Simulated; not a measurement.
**The complex N3V in C (Fd-3m) at charge 0**

One charge state (0) of a complex in C (Fd-3m), run in a cell of 64 host atoms with 1 site emptied and 3 N put on sites of the host.

Main program and level: unnamed code; plane-wave PAW DFT, PBE; relaxation and single points of a defect supercell.

## 1. Starting point

The cell holds 63 atoms: 60 C and 3 N. Its edges and angles: a = 7.143 Å, b = 7.143 Å, c = 7.143 Å, α = 90.0°, β = 90.0°, γ = 90.0°. It derives from C (space group Fd-3m). Nearest the centre at fractional (0.500, 0.500, 0.500): C60 at 1.55 Å, N16 at 1.55 Å, N38 at 1.55 Å, N23 at 1.55 Å, C42 at 2.53 Å, C44 at 2.53 Å, C28 at 2.53 Å, C27 at 2.53 Å.

Structure file:

```xyz
63
Lattice="7.1431 0.0000 0.0000 0.0000 7.1431 0.0000 0.0000 0.0000 7.1431" Properties=species:S:1:pos:R:3 pbc="T T T"
C     0.0000    0.0000    0.0000
C     0.0000    1.7858    1.7858
C     1.7858    0.0000    1.7858
C     1.7858    1.7858    0.0000
C     0.8929    0.8929    0.8929
C     0.8929    2.6787    2.6787
C     2.6787    0.8929    2.6787
C     2.6787    2.6787    0.8929
C     0.0000    0.0000    3.5716
C     0.0000    1.7858    5.3573
C     1.7858    0.0000    5.3573
C     1.7858    1.7858    3.5716
C     0.8929    0.8929    4.4645
C     0.8929    2.6787    6.2502
C     2.6787    0.8929    6.2502
N     2.6787    2.6787    4.4645
C     0.0000    3.5716    0.0000
C     0.0000    5.3573    1.7858
C     1.7858    3.5716    1.7858
C     1.7858    5.3573    0.0000
C     0.8929    4.4645    0.8929
C     0.8929    6.2502    2.6787
N     2.6787    4.4645    2.6787
C     2.6787    6.2502    0.8929
C     0.0000    3.5716    3.5716
C     0.0000    5.3573    5.3573
C     1.7858    3.5716    5.3573
C     1.7858    5.3573    3.5716
C     0.8929    4.4645    4.4645
C     0.8929    6.2502    6.2502
C     2.6787    4.4645    6.2502
C     2.6787    6.2502    4.4645
C     3.5716    0.0000    0.0000
C     3.5716    1.7858    1.7858
C     5.3573    0.0000    1.7858
C     5.3573    1.7858    0.0000
C     4.4645    0.8929    0.8929
N     4.4645    2.6787    2.6787
C     6.2502    0.8929    2.6787
C     6.2502    2.6787    0.8929
C     3.5716    0.0000    3.5716
C     3.5716    1.7858    5.3573
C     5.3573    0.0000    5.3573
C     5.3573    1.7858    3.5716
C     4.4645    0.8929    4.4645
C     4.4645    2.6787    6.2502
C     6.2502    0.8929    6.2502
C     6.2502    2.6787    4.4645
C     3.5716    3.5716    0.0000
C     3.5716    5.3573    1.7858
C     5.3573    3.5716    1.7858
C     5.3573    5.3573    0.0000
C     4.4645    4.4645    0.8929
C     4.4645    6.2502    2.6787
C     6.2502    4.4645    2.6787
C     6.2502    6.2502    0.8929
C     3.5716    5.3573    5.3573
C     5.3573    3.5716    5.3573
C     5.3573    5.3573    3.5716
C     4.4645    4.4645    4.4645
C     4.4645    6.2502    6.2502
C     6.2502    4.4645    6.2502
C     6.2502    6.2502    4.4645
```

Known beforehand: the electronic dielectric constant, 5.85, and the static one, 5.85, from a response run on this crystal (DFPT, PBE) at that run's own cell.

The cell's shortest repeat is 7.1 Å.

The total moment is held at 1 μB.

## 2. Geometry, PBE

Random displacements of about 0.05 Å break the site symmetry at the start, so that the relaxation can reach a distorted minimum if there is one. Forces are taken at the zone centre alone. The electron count is odd, so at least one spin is unpaired; this run locks the moment at 1 μB.

File q0_M1.relax_smeared/input.yaml:

```yaml
crystal:
  lattice:
    - [3.57156236, 0.0, 0.0]
    - [0.0, 3.57156236, 0.0]
    - [0.0, 0.0, 3.57156236]
  atoms:
    - { symbol: C, position: [0.0, 0.0, 0.0] }
    - { symbol: C, position: [0.0, 0.5, 0.5] }
    - { symbol: C, position: [0.5, 0.0, 0.5] }
    - { symbol: C, position: [0.5, 0.5, 0.0] }
    - { symbol: C, position: [0.25, 0.25, 0.25] }
    - { symbol: C, position: [0.25, 0.75, 0.75] }
    - { symbol: C, position: [0.75, 0.25, 0.75] }
    - { symbol: C, position: [0.75, 0.75, 0.25] }
  supercell: [2, 2, 2]
  defects:
    - { vacancy: 56 }
    - { substitution: { at: 15, symbol: "N" } }
    - { substitution: { at: 22, symbol: "N" } }
    - { substitution: { at: 37, symbol: "N" } }
basis:
  ecutwfc: 420
  xc_grid: 2
hamiltonian:
  xc: pbe
kpoints:
  mp_grid: { grid: [1, 1, 1] }
magnetization:
  spin_polarized: true
  initial_magnetization: 1
  spin_locking: { lock_magnetization: hard }
scf:
  occupations: { method: fermi_dirac, width: 0.01 }
  max_iter: 60
output:
  forces: true
  charged_corrections:
    epsilon: 5.85
    static_epsilon: 5.85
    defect_position: [0.5, 0.5, 0.5]
relax:
  f_tol: 0.01
  max_steps: 80
  random_displacement: { amplitude: 0.05, seed: 7 }
checkpoint:
  write: "../q0_M1.relax_smeared.run"
  compress: false
  write_wavefunctions: true
  write_every: 100000
```

Command:

```sh
dft run input.yaml --threads 4 --pin off --max-ram 7536MiB --backend cpu --events-out ev --progress --plain --runs-dir out
```

Numbers of over 12 decimals in the logs are rounded to 6 here.

What it wrote:

```text
[... repeated set-up lines and file paths are left out, and long positions are rounded to six places ...]
Engine: dft, x86_64-unknown-linux-gnu
Pseudopotentials: kind: paw
Pseudopotential: C, paw, valence charge 4, recommended cutoff 420 eV (normal), C.paw
Pseudopotential: N, paw, valence charge 5, recommended cutoff 420 eV (normal), N.paw
Functional definition: PBE
  parameter kappa = 0.804
  parameter beta = 0.066725
  exchange = pbe_x(kappa = kappa, mu = beta*pi^2/3)
  correlation = pbe_c(beta = beta)
Crystal: 63 atoms, lattice volume = 364.472 Å³
Basis set: ecut = 420 eV, 7123 PW (Γ), exchange–correlation on 96×96×96 points (8 copies of the dense FFT grid, shifted against one another)
Bands: 191, of which v1, the nominal top of the filled ones, is band 128 counted from 1 (127 counted from 0)
Symmetry: 1 space group operations
k-points: 1
Non-local potential: C, projectors of the file, l = 0: 2, l = 1: 2, l = 2: 1
Non-local potential: N, projectors of the file, l = 0: 2, l = 1: 2, l = 2: 1
PAW form: soft (Blöchl's): semilocal exchange-correlation on the pseudo side does not see the compensation charge
PAW one-centre angular grid: C, 110 points (default); XC on 64 Gauss nodes
PAW one-centre angular grid: N, 110 points (default); XC on 64 Gauss nodes
Initial density: superposition of atomic densities (chi_scale 0.1, normalization cell, long waves kept (reshape's long-wave potential 0.44 eV rms))
Starting moments: Σ|m| = 1 μB on 63 of 63 sites
Initial wavefunctions: pseudopotential atomic-orbital guess
Functional: x = pbe(κ = 0.804, μ = 0.219515), c = pbe(β = 0.066725)
SCF iter   1: F=—  HF=-16203.833924 eV  |F-HF|=—  |Δ(HF+E_count)|=         —  Δρ=7.26e-2 (↑7.26e-2 ↓7.23e-2)  dr2=5.89e1  dr2_m=2.79e-1  M=1.000 μB ∫|m|=1.002 μB  β_m=0.30  ethr=3.10e-3  ⟨swp⟩=6.5  Hψ=1403  notcnv=0  defer=96
preconditioner: auto → Resta (q_TF=auto, 2.571 Å⁻¹)  ε∞=4.4  [insulator: Δε(μ)=0.641 eV  Ē_g=16.967 eV  σ=0.010 eV  W_gap=1.00  n_scr=92 (ndim 8)  ℏωp=31.1 eV  f_vac=0.000  D(μ)=0.00/eV (n_scr^D=0)  ε∞_Penn≈4.4]
spin=Collinear: Resta preconditioning applied to the charge; magnetization (m = ρ↑ − ρ↓) channel mixes plain (no charge-response kernel on spin).
SCF iter   2: F=—  HF=-16194.986239 eV  |F-HF|=—  |Δ(HF+E_count)|=    8.85e0  Δρ=5.28e-2 (↑5.28e-2 ↓5.25e-2)  dr2=3.01e1  dr2_m=1.73e-1  M=1.000 μB ∫|m|=1.017 μB  β_m=0.65  ethr=3.10e-3  ⟨swp⟩=3.0  Hψ=713  notcnv=0  defer=109
SCF iter   3: F=—  HF=-16185.651790 eV  |F-HF|=—  |Δ(HF+E_count)|=    9.33e0  Δρ=6.95e-3 (↑6.76e-3 ↓6.95e-3)  dr2=5.39e-1  dr2_m=2.17e-3  M=1.000 μB ∫|m|=1.113 μB  β_m=0.64  ethr=3.10e-3  ⟨swp⟩=3.0  Hψ=726  notcnv=0  defer=109
SCF iter   4: F=—  HF=-16185.660017 eV  |F-HF|=—  |Δ(HF+E_count)|=   8.23e-3  Δρ=2.67e-3 (↑2.67e-3 ↓2.66e-3)  dr2=5.18e-2  dr2_m=2.95e-4  M=1.000 μB ∫|m|=1.127 μB  β_m=0.73  ethr=2.11e-4  ⟨swp⟩=2.5  Hψ=571  notcnv=0  defer=109
SCF iter   5: F=—  HF=-16185.713303 eV  |F-HF|=—  |Δ(HF+E_count)|=   5.33e-2  Δρ=7.88e-4 (↑7.88e-4 ↓7.87e-4)  dr2=4.52e-3  dr2_m=2.71e-5  M=1.000 μB ∫|m|=1.135 μB  β_m=0.78  ethr=2.03e-5  ⟨swp⟩=2.5  Hψ=631  notcnv=0  defer=109
SCF iter   6: F=—  HF=-16185.719176 eV  |F-HF|=—  |Δ(HF+E_count)|=   5.87e-3  Δρ=1.73e-4 (↑1.73e-4 ↓1.70e-4)  dr2=2.53e-4  dr2_m=3.27e-6  M=1.000 μB ∫|m|=1.138 μB  β_m=0.77  ethr=1.77e-6  ⟨swp⟩=2.0  Hψ=546  notcnv=0  defer=109
SCF iter   7: F=—  HF=-16185.719436 eV  |F-HF|=—  |Δ(HF+E_count)|=   2.60e-4  Δρ=5.21e-5 (↑5.00e-5 ↓5.21e-5)  dr2=2.02e-5  dr2_m=3.17e-7  M=1.000 μB ∫|m|=1.139 μB  β_m=0.79  ethr=9.91e-8  ⟨swp⟩=2.0  Hψ=528  notcnv=0  defer=109
SCF iter   8: F=—  HF=-16185.719457 eV  |F-HF|=—  |Δ(HF+E_count)|=   2.11e-5  Δρ=1.58e-5 (↑1.45e-5 ↓1.58e-5)  dr2=2.08e-6  dr2_m=4.97e-8  M=1.000 μB ∫|m|=1.140 μB  β_m=0.76  ethr=9.80e-10  ⟨swp⟩=4.0  Hψ=1067  notcnv=0
SCF iter   9: F=-16185.719458 eV  HF=-16185.719458 eV  |F-HF|=6.07e-8  |Δ(HF+E_count)|=   1.24e-6  Δρ=4.05e-6 (↑4.05e-6 ↓3.38e-6)  dr2=1.05e-7  dr2_m=6.50e-9  M=1.000 μB ∫|m|=1.140 μB  ethr=8.14e-10  ⟨swp⟩=3.0  Hψ=900  notcnv=0
SCF 1 converged in 9 iterations: F = -16185.719458 eV  dr2 = 1.05e-7
  greatest PAW one-centre occupation: 0.794 electrons in one spin orbital (limit 2), on the N atom at site 37 (counted from 0), in its partial waves of l = 0
relax step   1: F+E_penalty+E_count = -16185.71945801 eV  Δ(F+E_penalty+E_count) = +0.000e0 eV  max|allowed force component| = 3.443e0 eV/Å  Δτ_max = 0.0000 Å  (9 SCF iters, dr2 threshold 2.50e-6 eV, accepted)
[... the SCF cycles and remarks between the steps are left out from here to the last step ...]
relax step   2: F+E_penalty+E_count = -16189.40104594 eV  Δ(F+E_penalty+E_count) = -3.682e0 eV  max|allowed force component| = 1.937e0 eV/Å  Δτ_max = 0.1569 Å  (6 SCF iters, dr2 threshold 1.00e-4 eV, accepted)
relax step   3: F+E_penalty+E_count = -16190.33016929 eV  Δ(F+E_penalty+E_count) = -9.291e-1 eV  max|allowed force component| = 6.949e-1 eV/Å  Δτ_max = 0.0674 Å  (5 SCF iters, dr2 threshold 1.00e-4 eV, accepted)
relax step   4: F+E_penalty+E_count = -16190.37093852 eV  Δ(F+E_penalty+E_count) = -4.077e-2 eV  max|allowed force component| = 5.750e-2 eV/Å  Δτ_max = 0.0174 Å  (4 SCF iters, dr2 threshold 6.21e-5 eV, accepted)
relax step   5: F+E_penalty+E_count = -16190.37153439 eV  Δ(F+E_penalty+E_count) = -5.959e-4 eV  max|allowed force component| = 7.092e-3 eV/Å  Δτ_max = 0.0033 Å  (5 SCF iters, dr2 threshold 2.07e-7 eV, accepted)
iter 1 solved again at ethr=6.72e-12 eV; its pass at ethr=3.10e-3 eV (dr2=1.71e-8 eV) is discarded
SCF iter   1: F=—  HF=-16190.371534 eV  |F-HF|=—  |Δ(HF+E_count)|=         —  Δρ=1.20e-6 (↑1.20e-6 ↓1.11e-6)  dr2=1.71e-8  dr2_m=5.82e-11  M=1.000 μB ∫|m|=1.158 μB  β_m=0.30  ethr=6.72e-12  ⟨swp⟩=1.0  Hψ=1062  notcnv=0  defer=117
SCF iter   2: F=-16190.371534 eV  HF=-16190.371534 eV  |F-HF|=2.31e-9  |Δ(HF+E_count)|=   1.41e-9  Δρ=8.13e-7 (↑8.13e-7 ↓7.69e-7)  dr2=7.95e-9  dr2_m=3.67e-11  M=1.000 μB ∫|m|=1.158 μB  ethr=6.70e-12  ⟨swp⟩=2.0  Hψ=645  notcnv=0
SCF 6 converged in 2 iterations: F = -16190.371534 eV  dr2 = 7.95e-9
relax step   6: F+E_penalty+E_count = -16190.37153440 eV  Δ(F+E_penalty+E_count) = -4.002e-9 eV  max|allowed force component| = 7.091e-3 eV/Å  Δτ_max = 0.0000 Å  (2 SCF iters, accepted)
NSCF: frozen V_eff on 1 k-points
the band table was solved once a step of the walk had ended and its energy, with any forces and stress, was formed, with the checks that follow a solve (2036 applications of the Hamiltonian). They found nothing against the state; [...]
SCF converged after 2 iterations
Magnetization: 1.0000 μB (128.0000 up, 127.0000 down)
Absolute magnetization: 1.1580 μB (∫|ρ↑−ρ↓|, with the PAW one-centre terms)
Spin contamination: 0.0036 ħ² per cell (⟨S²⟩ above its minimum at these occupations)
Per-site moments (μB) at R_I (Å): [(0.000550568, 0.639781), (0.000248775, 0.634687), (0.000248416, 0.634674), [... 60 left out ...]
Free energy (F): -16190.371534 eV
Harris-Foulkes:  -16190.371534 eV  (|F-HF|=2.31e-9)
Internal energy: -16190.371534 eV  (E = F + TS)
E sigma→0 (E₀):  -16190.371534 eV
Fermi energy:    14.755705 (↑ 15.606139, ↓ 14.410859) eV
--- Per-component energies (eV) ---
  E_band       = 1013.783106
  E_kinetic    = 5937.245460
  E_local      = -4363.634751  (includes V_loc(G=0)·N_el)
  E_nonlocal   = 1731.444165
  E_hartree    = 1008.237492
  E_xc         = -3095.849240
  E_vxc        = -3848.230499  (∫ρ·V_xc dr)
  E_paw        = -6337.145784  (= ΣΔE_a)
  E_vpaw       = -459.517444  (= ΣTr[D̂ρ^β])
  E_aug_tail   = 0.000865  (compensation charges beyond the density's cutoff)
  E_ewald      = -11070.669741
  E_smearing   = -0.000000  (= −TS)
  E_closure    = -0.000000  (closes the sum)
  Σ components = -16190.371534   (vs F -16190.371534, Δ=0.00e0)
--- Forces (eV/Å), atoms counted from 1 ---
  atom   1  C     -0.00090328    -0.00126331     0.00009842
  atom   2  C     -0.00162417     0.00227301     0.00346575
  [... 9 atoms left out ...]
  atom  12  C     -0.00011314    -0.00043574    -0.00464832
  [... 3 atoms left out ...]
  atom  16  N     -0.00456647    -0.00657496     0.00101744
  [... 2 atoms left out ...]
  atom  19  C     -0.00132731    -0.00134288     0.00352534
  [... 3 atoms left out ...]
  atom  23  N     -0.00375024     0.00244242    -0.00664569
  [... 3 atoms left out ...]
  atom  27  C      0.00386577     0.00599332    -0.00145930
  atom  28  C     -0.00135014    -0.00554288     0.00379802
  [... 9 atoms left out ...]
  atom  38  N     -0.00382605    -0.00684361     0.00102498
  [... 3 atoms left out ...]
  atom  42  C      0.00265710     0.00166456    -0.00180437
  [... 7 atoms left out ...]
  atom  50  C      0.00172047    -0.00237355     0.00278948
  [... 9 atoms left out ...]
  atom  60  C     -0.00406510    -0.00655823    -0.00365425
  [... 3 atoms left out ...]
  max |Σ_I F_I| component: 1.19e-5 eV/Å
--- Band table (eV) ---
  k-point 0 ↑: bands = ["-8.7418", "-7.1229", "-7.1224", "-6.6749", [... 183 left out ...] "23.4382", "23.4724", "23.4727", "23.6004"]
  k-point 0 ↓: bands = ["-8.7265", "-7.1087", "-7.1082", "-6.6507", [... 183 left out ...] "23.4630", "23.4827", "23.4829", "23.6224"]
--- Relaxed structure (6 steps of the walk, 6 accepted, 0 SCFs on fresh bases) ---
  F+E_penalty+E_count = -16190.37153440 eV   max|allowed force component| = 7.091e-3 eV/Å
  atoms:
    - { symbol: C, position: [0.000431, -0.001021, -0.000336] }
    - { symbol: C, position: [0.002801, 0.249643, 0.250321] }
    [... 9 atoms left out ...]
    - { symbol: C, position: [0.252593, 0.251143, 0.505614] }
    [... 3 atoms left out ...]
    - { symbol: N, position: [0.365710, 0.364261, 0.636834] }
    [... 2 atoms left out ...]
    - { symbol: C, position: [0.252602, 0.504913, 0.251819] }
    [... 3 atoms left out ...]
    - { symbol: N, position: [0.365719, 0.636140, 0.364943] }
    [... 3 atoms left out ...]
    - { symbol: C, position: [0.251327, 0.493681, 0.749303] }
    - { symbol: C, position: [0.251358, 0.748623, 0.494374] }
    [... 9 atoms left out ...]
    - { symbol: N, position: [0.637628, 0.364238, 0.364918] }
    [... 3 atoms left out ...]
    - { symbol: C, position: [0.495159, 0.249894, 0.749302] }
    [... 7 atoms left out ...]
    - { symbol: C, position: [0.495149, 0.748623, 0.250565] }
    [... 9 atoms left out ...]
    - { symbol: C, position: [0.638405, 0.636948, 0.637631] }
    [... 3 atoms left out ...]
```

Wall time 12 s (4 threads of Intel Xeon Platinum 8488C (Sapphire Rapids), shared host); peak memory 0.76 GiB; 39 s of CPU time.

Step by step:

```csv
step,energy less that of the first step (eV),largest force component (eV/Å)
1,0.0000,3.4433
2,-3.6816,1.9370
3,-4.6107,0.6949
4,-4.6515,0.0575
5,-4.6521,0.0071
6,-4.6521,0.0071
```

The atoms that moved most (Å, from the sites as typed, ahead of the random displacement, the mean shift of all atoms taken out):

```csv
atom,dx,dy,dz,length
C60,0.092,0.092,0.091,0.158
N38,0.086,-0.071,-0.071,0.132
N16,-0.071,-0.071,0.086,0.132
N23,-0.071,0.086,-0.071,0.132
C12,0.014,0.014,0.041,0.046
C34,0.041,0.014,0.014,0.046
C19,0.014,0.041,0.014,0.046
C27,0.005,-0.039,-0.004,0.039
```

The largest force component ends at 0.0071 eV/Å, within the tolerance of 0.01 eV/Å. The energy fell by 4.65 eV, counted from the randomly displaced start.

Neighbours of the ideal centre at the end:

```csv
atom,distance (Å)
N23,1.672
N16,1.678
N38,1.685
C60,1.703
C57,2.502
C19,2.503
C59,2.505
C12,2.507
C58,2.509
C34,2.511
C28,2.512
C27,2.516
C50,2.516
C42,2.523
C51,2.523
C44,2.527
```

(Continued in part 2 of 2.)

[Logs are printed without paths, hosts, clocks, repeated set-up lines and the standing remarks that a program may print on its own settings, such as how far it seeks lower states.]

[Hosts, paths, dates, database ids (printed as entryN), source tags and the programs' standing remarks are cut or masked in the printed files.]

[A defect's name tells the site on which it was built; relaxed atoms can leave that site.]

[For some hosts the program warned that the k-mesh of the response run may be too coarse for force constants and the static dielectric constant; such warnings are not shown here.]
